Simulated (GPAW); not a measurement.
# Core-hole calculation of the O K edge in AlWO4 (Cmmm)

Wanted: the O K-edge spectrum of AlWO4 (Cmmm), site by site, with its photon-energy scale.

Program: GPAW 26.7.0. Level of theory: X-ray absorption from dipole matrix elements to empty bands, plane-wave PAW LDA, without spin-orbit coupling. Results are calculated unless marked as measured.

## (1) The starting structure

Symmetry: Cmmm, No. 65, orthorhombic system. Conventional cell: a = 6.343 Å, b = 6.643 Å, c = 2.822 Å, α = 90.00°, β = 90.00°, γ = 90.00°. Nearest to W lie 6 O at 1.91 to 2.01 Å. Nearest to Al lie 6 O at 1.89 Å. O has 1 Al at 1.89 Å and 2 W at 2.01 Å nearest. O has 2 Al at 1.89 Å and 1 W at 1.91 Å nearest. Farther neighbours and most contacts between anions are not listed.

## (2) The field without a hole

The ground state comes first: it tells whether the system has a gap, which decides how the excited electron is treated.

Input file scf.py:

```python
import numpy as np
from ase import Atoms
from ase.parallel import parprint, paropen
from gpaw import GPAW, PW, FermiDirac, Mixer, MixerDif, setup_paths
from gpaw.test import gen
setup_paths.insert(0, '.')
gen('O', name='nch1s', xcname='LDA', corehole=(1, 0, 0), write_xml=True)
from gpaw.mpi import world
world.barrier()

atoms = Atoms('WAlO4',
    cell=[[3.17173431, -3.32172528, 0],
     [3.17173431, 3.32172528, 0],
     [0, 0, 2.82216346]],
    scaled_positions=[[0, 0, 0.5],
     [0.5, 0.5, 0],
     [0.21529261, 0.78470739, 0],
     [0.78470739, 0.21529261, 0],
     [0.69829635, 0.69829635, 0.5],
     [0.30170365, 0.30170365, 0.5]],
    pbc=True)
atoms.calc = calc = GPAW(legacy_gpaw=True, mode=PW(500), xc='LDA', setups={2: 'nch1s'},
    kpts={'size': (6, 6, 9), 'gamma': True}, occupations=FermiDirac(0.05),
    charge=0, mixer=Mixer(0.1, 5, 50), maxiter=150,
    convergence={'density': 0.0001}, txt='scf.txt')
energy = atoms.get_potential_energy() + calc.get_reference_energy()
ef = calc.get_fermi_level()
out = dict(energy=energy, fermi=ef, forces=atoms.get_forces().tolist())
parprint(f'all-electron energy {energy:.4f} eV, Fermi level {ef:.4f} eV')
ev = np.array([[calc.get_eigenvalues(k, s) for k in range(len(calc.get_ibz_k_points()))] for s in range(calc.get_number_of_spins())])
out['homo'], out['lumo'], out['counts'] = ev[ev < ef].max(), ev[ev > ef].min(), sorted(set((ev < ef).sum((0, 2)).tolist()))
out['filled'] = (ev[:, 0] < ef).sum(1).tolist()
import json
with paropen('out.json', 'w') as f:
    json.dump(out, f)
```

The run is started by

```console
$ OMP_NUM_THREADS=1 mpirun -n 4 gpaw python scf.py
```

Numbers of over 12 decimals in the logs are rounded to 6 here.

Output:

```text
Input parameters:
  convergence: {density: 0.0001}
  kpts: {gamma: True,
         size: (6, 6, 9)}
  maxiter: 150
  mixer: {backend: pulay,
          beta: 0.1,
          method: separate,
          nmaxold: 5,
          weight: 50}
  mode: {ecut: 500.0,
         name: pw}
  occupations: {fixmagmom: False,
                name: fermi-dirac,
                width: 0.05}
  setups: {2: nch1s}

Initialize ...

[... PAW data sets ...]

Reference energy: -453206.159794  # eV

Spin-paired calculation

[... convergence settings ...]
Symmetries present (total): 4
  [... symmetry matrices ...]

324 k-points: 6 x 6 x 9 Monkhorst-Pack grid + [1/12,1/12,0.000000]
65 k-points in the irreducible part of the Brillouin zone
       k-points in crystal coordinates                weights
   0:     0.00000000    0.00000000    0.00000000          1/324
   1:     0.00000000    0.00000000    0.11111111          2/324
   2:     0.00000000    0.00000000    0.22222222          2/324
   3:     0.00000000    0.00000000    0.33333333          2/324
   4:     0.00000000    0.00000000    0.44444444          2/324
   5:     0.16666667   -0.16666667    0.00000000          2/324
   6:     0.16666667   -0.16666667    0.11111111          4/324
   7:     0.16666667   -0.16666667    0.22222222          4/324
   8:     0.16666667   -0.16666667    0.33333333          4/324
   9:     0.16666667   -0.16666667    0.44444444          4/324
          ...
  64:     0.50000000    0.50000000    0.44444444          2/324

Wave functions: Plane wave expansion
  Cutoff energy: 500.000 eV
  Number of coefficients (min, max): 1495, 1531
  Pulay-stress correction: 0.000000 eV/Ang^3 (de/decut=0.000000)
  Using FFTW library
  Wavefunction extrapolation:
    Improved wavefunction reuse through dual PAW basis

Occupation numbers: Fermi-Dirac:
  width: 0.0500  # eV

Eigensolver
   Davidson(niter=2)

Densities:
  Coarse grid: 24*24*15 grid
  Fine grid: 48*48*30 grid
  Total Charge: 0.000000

Density mixing:
  Method: separate
  Backend: pulay
  Linear mixing parameter: 0.1
  old densities: 5
  Width of damping distribution: 1.1
  Damping of long wavelength oscillations: 50

[... Hamiltonian set-up ...]
Number of atoms: 6
Number of atomic orbitals: 33
Number of bands in calculation: 29
Number of valence electrons: 41
Bands to converge: occupied

... initialized

Initializing position-dependent things.

Density initialized from atomic densities
Creating initial wave functions:
  29 bands from LCAO basis set

        W    O      O
                  O
                Al
               O

Atomic positions and initial magnetic moments

Positions:
   0 W      0.000000    0.000000    1.411082    ( 0.0000,  0.0000,  0.0000)
   1 Al     3.171734    0.000000    0.000000    ( 0.0000,  0.0000,  0.0000)
   2 O      3.171734    1.891439    0.000000    ( 0.0000,  0.0000,  0.0000)
   3 O      3.171734   -1.891439    0.000000    ( 0.0000,  0.0000,  0.0000)
   4 O      4.429621   -0.000000    1.411082    ( 0.0000,  0.0000,  0.0000)
   5 O      1.913848   -0.000000    1.411082    ( 0.0000,  0.0000,  0.0000)

Unit cell:
           periodic     x           y           z      points  spacing
  1. axis:    yes    3.171734   -3.321725    0.000000    24     0.1912
  2. axis:    yes    3.171734    3.321725    0.000000    24     0.1912
  3. axis:    yes    0.000000    0.000000    2.822163    15     0.1881

  Lengths:   4.592794   4.592794   2.822163
  Angles:   90.000000  90.000000  92.646454

Effective grid spacing dv^(1/3) = 0.1902

iter:   1   -60.940281
iter:   2   -57.323456   -1.11  -0.86
iter:   3   -54.735846   -0.77  -0.99
iter:   4   -54.632494   -2.55  -1.36
iter:   5   -54.690368   -1.79  -1.38
iter:   6   -54.573413   -1.92  -1.75
iter:   7   -54.518362   -2.66  -1.97
iter:   8   -54.516788   -4.52  -2.72
iter:   9   -54.516799c  -4.78  -3.01
iter:  10   -54.517098c  -4.51  -3.12
iter:  11   -54.516749c  -5.00  -3.06
iter:  12   -54.516732c  -6.00  -3.51
iter:  13   -54.516713c  -6.38  -3.55
iter:  14   -54.516709c  -6.97  -4.15c
iter:  15   -54.516707c  -7.93c -4.36c

Converged after 15 iterations.

Dipole moment: (-0.000000, 0.000000, -0.000000) |e|*Ang

Energy contributions relative to reference atoms: (reference = -453206.159794)

Kinetic:        +30.850637
Potential:      -33.096607
External:        +0.000000
XC:             -52.308753
Entropy (-ST):   -0.019153
Local:           +0.047592
SIC:             +0.000000
--------------------------
Free energy:    -54.526284
Extrapolated:   -54.516707

Showing only first 2 kpts
 Kpt  Band  Eigenvalues  Occupancy
  0    18      5.76561    2.00000
  0    19      6.54739    2.00000
  0    20      6.83527    2.00000
  0    21      9.86383    0.00000

  1    18      5.63179    2.00000
  1    19      6.42628    2.00000
  1    20      7.43825    2.00000
  1    21      9.80303    0.00000

Fermi level: 8.60093

No gap
No difference between direct/indirect transitions

Forces in eV/Ang:
  0 W     0.00000    0.00000    0.00000
  1 Al    0.00000   -0.00000    0.00000
  2 O     0.00000    0.61903    0.00000
  3 O     0.00000   -0.61903    0.00000
  4 O     0.63310   -0.00000    0.00000
  5 O    -0.63310   -0.00000    0.00000
Scalar-relativistic atomic LDA calculation for O (Oxygen, Z=8)
Core hole in 1s state (1s occupation: 2.0)
300 radial gridpoints.
|------------------------------------------------|
|------------------------------------------------|
[... the atom generator's iteration count ...]

Energy contributions:
-------------------------
Kinetic:      +74.266897
XC:            -7.772280
Potential:   -141.018865
-------------------------
Total:        -74.524248

state      eigenvalue         ekin         rmax
-----------------------------------------------
1s^2.0 :   -18.772897    28.821965        0.130
2s^2.0 :    -0.872866     3.204810        0.874
2p^4.0 :    -0.337925     2.553337        0.813
-----------------------------------------------
(units: Bohr and Hartree)

Generating PAW setup
Kinetic energy of the core from tauc = 57.689706
Cutoffs:
rc(s)=1.300
rc(p)=1.130
rc(d)=1.170
rc(vbar)=1.300
rc(comp)=1.260
rc(nct)=1.300

Kinetic energy of the core states: 57.643930
Charge: 0.0
Core electrons: 2.0
Valence electrons: 6.0
Pseudo-core charge: 0.000776
Shape function alpha=6.299
Pseudo-electron charge 5.666261
state    eigenvalue         norm
--------------------------------
2s(2) :    -0.872866     1.079797
*s    :     0.127134
2p(4) :    -0.337925     0.876472
*p    :     0.662075
*d    :     0.000000
--------------------------------

Diagonalizing with gridspacing h=0.050

state   all-electron     PAW
-------------------------------
2s:      -0.872866    -0.873954
2p:      -0.337925    -0.341740
*d:                    0.050276
*f:                    0.077289
-------------------------------
all-electron energy -453260.6765 eV, Fermi level 8.6009 eV
```

It took 13 s on 4 MPI ranks of Arm Neoverse V2, shared host; peak memory 0.21 GiB.

The mesh shows no gap, so the system is treated as a metal and the core electron is put at the Fermi level (neutral cell).

## (3) Spectrum without a core hole, O atom 3

Without a hole the spectrum is the empty density of states of the right symmetry on the absorber, weighted by matrix elements. It needs only the small cell and serves as the baseline. The data set with a hole of occupation 0 only carries the core orbital.

The absorber has 1 Al at 1.89 Å and 2 W at 2.01 Å (distorted trigonal planar, site symmetry m2m).

Input file xas.py:

```python
import numpy as np
from ase import Atoms
from ase.parallel import parprint, paropen
from gpaw import GPAW, PW, FermiDirac, Mixer, MixerDif, setup_paths
from gpaw.test import gen
setup_paths.insert(0, '.')
gen('O', name='nch1s', xcname='LDA', corehole=(1, 0, 0), write_xml=True)
from gpaw.mpi import world
world.barrier()

atoms = Atoms('WAlO4',
    cell=[[3.17173431, -3.32172528, 0],
     [3.17173431, 3.32172528, 0],
     [0, 0, 2.82216346]],
    scaled_positions=[[0, 0, 0.5],
     [0.5, 0.5, 0],
     [0.21529261, 0.78470739, 0],
     [0.78470739, 0.21529261, 0],
     [0.69829635, 0.69829635, 0.5],
     [0.30170365, 0.30170365, 0.5]],
    pbc=True)
atoms.calc = calc = GPAW(legacy_gpaw=True, mode=PW(500), xc='LDA', setups={2: 'nch1s'},
    kpts={'size': (8, 8, 12), 'gamma': True}, occupations=FermiDirac(0.1),
    charge=0, mixer=Mixer(0.1, 5, 50), maxiter=150,
    convergence={'density': 0.0001}, txt='scf.txt')
energy = atoms.get_potential_energy() + calc.get_reference_energy()
ef = calc.get_fermi_level()
out = dict(energy=energy, fermi=ef, forces=atoms.get_forces().tolist())
parprint(f'all-electron energy {energy:.4f} eV, Fermi level {ef:.4f} eV')
ev = np.array([[calc.get_eigenvalues(k, s) for k in range(len(calc.get_ibz_k_points()))] for s in range(calc.get_number_of_spins())])
out['homo'], out['lumo'], out['counts'] = ev[ev < ef].max(), ev[ev > ef].min(), sorted(set((ev < ef).sum((0, 2)).tolist()))
out['filled'] = (ev[:, 0] < ef).sum(1).tolist()

from ase.units import Ha
from gpaw.xas import dipole_matrix_elements
nb = int(calc.get_number_of_electrons() / 2) + 44
top = nb
nscf = calc.fixed_density(kpts={'size': (5, 5, 7), 'gamma': True},
    convergence={'eigenstates': 1.0}, txt='nscf.txt')
nscf.diagonalize_full_hamiltonian(nbands=nb)
cell = atoms.cell.array
ops = [cell.T @ U.T @ np.linalg.inv(cell.T) for U in nscf.wfs.kd.symmetry.op_scc]
E = np.arange(-25, 34, 0.1)
fwhm = np.interp(E, [4, 25], [0.9, 3.5])
Y, X, zero, highest = 0, 0, 1e9, 1e9
for spin in range(nscf.get_number_of_spins()):
    wfs = nscf.wfs
    A = dipole_matrix_elements(wfs.setups[2])
    eps = np.zeros((wfs.kd.nibzkpts, nb))
    d = np.zeros((3, A.shape[1], wfs.kd.nibzkpts, nb), complex)
    for kpt in wfs.kpt_u:
        if kpt.s == spin and 2 in kpt.P_ani:
            eps[kpt.k] = kpt.eps_n * Ha
            d[:, :, kpt.k] = (kpt.weight * wfs.nspins / 2) ** 0.5 * np.inner(A, kpt.P_ani[2])
    world.sum(eps)
    world.sum(d)
    T = np.einsum('amkn,bmkn->abkn', d, d.conj()).real
    T = sum(np.einsum('ai,ijkn,bj->abkn', R, T, R) for R in ops) / len(ops)
    empty = eps > ef
    zero, highest = min(zero, eps[empty].min()), min(highest, eps[:, top - 1].min())
    lines = [(eps, T, empty)] if spin == 0 else lines + [(eps, T, empty)]
for eps, T, empty in lines:
    f = np.einsum('aakn->akn', T).reshape(3, -1)
    x = eps.ravel() - zero
    w = np.interp(x, E, fwhm) / 2.35482
    g = np.exp(-0.5 * ((E[:, None] - x) / w) ** 2) / (w * (2 * np.pi) ** 0.5)
    Y = Y + (f * empty.ravel()) @ g.T
    X = X + (f * ~empty.ravel()) @ g.T
out.update(E=E.round(2).tolist(), xas=Y.tolist(), xes=X.tolist(), zero=zero, valid=highest - zero, nk=len(eps), nb=nb)
for i in range(0, len(E), 10):
    parprint(f'{E[i]:7.2f}', *(f'{v:10.3e}' for v in Y[:, i]))
import json
with paropen('out.json', 'w') as f:
    json.dump(out, f)
```

The run is started by

```console
$ OMP_NUM_THREADS=1 mpirun -n 4 gpaw python xas.py
```

Output:

```text
Input parameters:
  convergence: {density: 0.0001}
  kpts: {gamma: True,
         size: (8, 8, 12)}
  maxiter: 150
  mixer: {backend: pulay,
          beta: 0.1,
          method: separate,
          nmaxold: 5,
          weight: 50}
  mode: {ecut: 500.0,
         name: pw}
  occupations: {fixmagmom: False,
                name: fermi-dirac,
                width: 0.1}
  setups: {2: nch1s}

Initialize ...

[...]
*p    :     0.662075
*d    :     0.000000
--------------------------------

Diagonalizing with gridspacing h=0.050

state   all-electron     PAW
-------------------------------
2s:      -0.872866    -0.873954
2p:      -0.337925    -0.341740
*d:                    0.050276
*f:                    0.077289
-------------------------------
all-electron energy -453260.7003 eV, Fermi level 8.6259 eV
[...]
32.00  7.445e-05  9.880e-05  8.138e-05
  33.00  8.336e-05  1.121e-04  1.026e-04
[key lines of the parts left out:]
Converged after 14 iterations.
Dipole moment: (-0.000000, 0.000000, -0.000000) |e|*Ang
Free energy:    -54.559765
Fermi level: 8.62589
```

Run time: 91 s. Hardware: 4 MPI ranks; peak memory 0.48 GiB; 6.1 min of CPU time.

The O K spectrum, O atom 3, no core hole (energy from the lowest empty level; intensity scaled to a mean of 1 over the first 20 eV; polarised curves are means over the symmetry-equivalent atoms):

| E (eV) | isotropic | ε ∥ x | ε ∥ y | ε ∥ z |
| --- | --- | --- | --- | --- |
| -2.0 | 0.00 | 0.00 | 0.00 | 0.00 |
| -1.4 | 0.00 | 0.00 | 0.00 | 0.00 |
| -0.8 | 0.04 | 0.11 | 0.01 | 0.00 |
| -0.2 | 0.58 | 1.39 | 0.19 | 0.16 |
| 0.4 | 1.50 | 2.90 | 0.88 | 0.73 |
| 1.0 | 1.24 | 2.66 | 0.59 | 0.48 |
| 1.6 | 0.93 | 2.30 | 0.18 | 0.30 |
| 2.2 | 0.63 | 0.88 | 0.18 | 0.82 |
| 2.8 | 0.14 | 0.08 | 0.06 | 0.28 |
| 3.4 | 0.03 | 0.00 | 0.02 | 0.06 |
| 4.0 | 0.45 | 0.03 | 0.34 | 0.98 |
| 4.6 | 1.60 | 0.10 | 1.43 | 3.26 |
| 5.2 | 1.64 | 0.10 | 2.15 | 2.66 |
| 5.8 | 1.05 | 0.10 | 1.49 | 1.55 |
| 6.4 | 0.75 | 0.23 | 0.86 | 1.18 |
| 7.0 | 0.68 | 0.56 | 0.80 | 0.67 |
| 7.6 | 0.73 | 0.90 | 0.83 | 0.46 |
| 8.2 | 0.74 | 0.96 | 0.82 | 0.45 |
| 8.8 | 0.87 | 0.83 | 1.21 | 0.55 |
| 9.4 | 1.18 | 0.89 | 1.81 | 0.85 |
| 10.0 | 1.40 | 1.13 | 1.86 | 1.22 |
| 10.6 | 1.58 | 1.51 | 1.69 | 1.55 |
| 11.2 | 1.99 | 1.94 | 2.07 | 1.96 |
| 11.8 | 2.40 | 2.11 | 2.86 | 2.24 |
| 12.4 | 2.37 | 1.78 | 3.27 | 2.06 |
| 13.0 | 1.88 | 1.19 | 2.81 | 1.65 |
| 13.6 | 1.34 | 0.75 | 1.84 | 1.44 |
| 14.2 | 1.00 | 0.62 | 0.98 | 1.39 |
| 14.8 | 0.80 | 0.65 | 0.51 | 1.26 |
| 15.4 | 0.66 | 0.65 | 0.33 | 1.00 |
| 16.0 | 0.54 | 0.58 | 0.29 | 0.76 |
| 16.6 | 0.47 | 0.47 | 0.32 | 0.62 |
| 17.2 | 0.45 | 0.40 | 0.37 | 0.56 |
| 17.8 | 0.46 | 0.41 | 0.45 | 0.52 |
| 18.4 | 0.49 | 0.48 | 0.53 | 0.47 |
| 19.0 | 0.53 | 0.58 | 0.57 | 0.43 |
| 19.6 | 0.55 | 0.67 | 0.57 | 0.42 |
| 20.2 | 0.56 | 0.75 | 0.52 | 0.42 |
| 20.8 | 0.56 | 0.82 | 0.45 | 0.41 |
| 21.4 | 0.55 | 0.87 | 0.39 | 0.40 |
| 22.0 | 0.54 | 0.90 | 0.36 | 0.37 |
| 22.6 | 0.52 | 0.87 | 0.35 | 0.35 |
| 23.2 | 0.49 | 0.79 | 0.37 | 0.33 |
| 23.8 | 0.46 | 0.67 | 0.40 | 0.31 |
| 24.4 | 0.42 | 0.54 | 0.44 | 0.29 |
| 25.0 | 0.41 | 0.44 | 0.50 | 0.28 |
| 25.6 | 0.40 | 0.37 | 0.58 | 0.27 |
| 26.2 | 0.41 | 0.33 | 0.65 | 0.26 |
| 26.8 | 0.43 | 0.33 | 0.70 | 0.26 |
| 27.4 | 0.44 | 0.34 | 0.73 | 0.26 |
| 28.0 | 0.46 | 0.38 | 0.72 | 0.26 |
| 28.6 | 0.47 | 0.43 | 0.70 | 0.28 |
| 29.2 | 0.50 | 0.50 | 0.68 | 0.32 |
| 29.8 | 0.55 | 0.56 | 0.70 | 0.39 |
| 30.4 | 0.63 | 0.63 | 0.76 | 0.49 |
| 31.0 | 0.73 | 0.70 | 0.87 | 0.63 |
| 31.6 | 0.85 | 0.77 | 0.99 | 0.78 |

Main maxima below 24 eV (height): 0.5 eV (1.54), 4.9 eV (1.81), 12.1 eV (2.46) and 20.4 eV (0.56). A K edge sees empty p states; the first features are O p mixed into the empty d states of the W neighbours, and the broad ones above probably into the cations' higher empty bands.

The same matrix elements for filled bands give the O K emission of O atom 3 (ground-state approximation; energy from the lowest empty level, largest value 1):

| E (eV) | emission |
| --- | --- |
| -24.00 | 0.00 |
| -23.25 | 0.00 |
| -22.50 | 0.00 |
| -21.75 | 0.00 |
| -21.00 | 0.00 |
| -20.25 | 0.00 |
| -19.50 | 0.00 |
| -18.75 | 0.00 |
| -18.00 | 0.00 |
| -17.25 | 0.00 |
| -16.50 | 0.00 |
| -15.75 | 0.00 |
| -15.00 | 0.00 |
| -14.25 | 0.00 |
| -13.50 | 0.00 |
| -12.75 | 0.00 |
| -12.00 | 0.00 |
| -11.25 | 0.00 |
| -10.50 | 0.01 |
| -9.75 | 0.09 |
| -9.00 | 0.25 |
| -8.25 | 0.45 |
| -7.50 | 0.59 |
| -6.75 | 0.71 |
| -6.00 | 0.67 |
| -5.25 | 0.86 |
| -4.50 | 0.79 |
| -3.75 | 0.99 |
| -3.00 | 0.58 |
| -2.25 | 0.11 |
| -1.50 | 0.07 |
| -0.75 | 0.10 |
| 0.00 | 0.02 |
| 0.75 | 0.00 |
| 1.50 | 0.00 |
| 2.25 | 0.00 |
| 3.00 | 0.00 |

Emission maxima: -6.6 eV (0.73), -5.0 eV (0.88) and -3.6 eV (1.00).

(Part 1 of 4 ends here.)

[Banner, clock and machine lines of the logs are left out without a mark of their own.]

[Logs are printed without paths, hosts, clocks, repeated set-up lines and the standing remarks that a program may print on its own settings, such as how far it seeks lower states.]

[Hosts, paths, dates, database ids (printed as entryN), source tags and the programs' standing remarks are cut or masked in the printed files.]

[Lists of maxima count a maximum above −3 eV only where it reaches 4 % of the highest in the window and stands out from its surroundings by 2 % of it (1.5 % where it reaches 55 %); shoulders and weaker maxima are passed over, and of the rest the first, up to two pre-edge ones and the few strongest are named.]
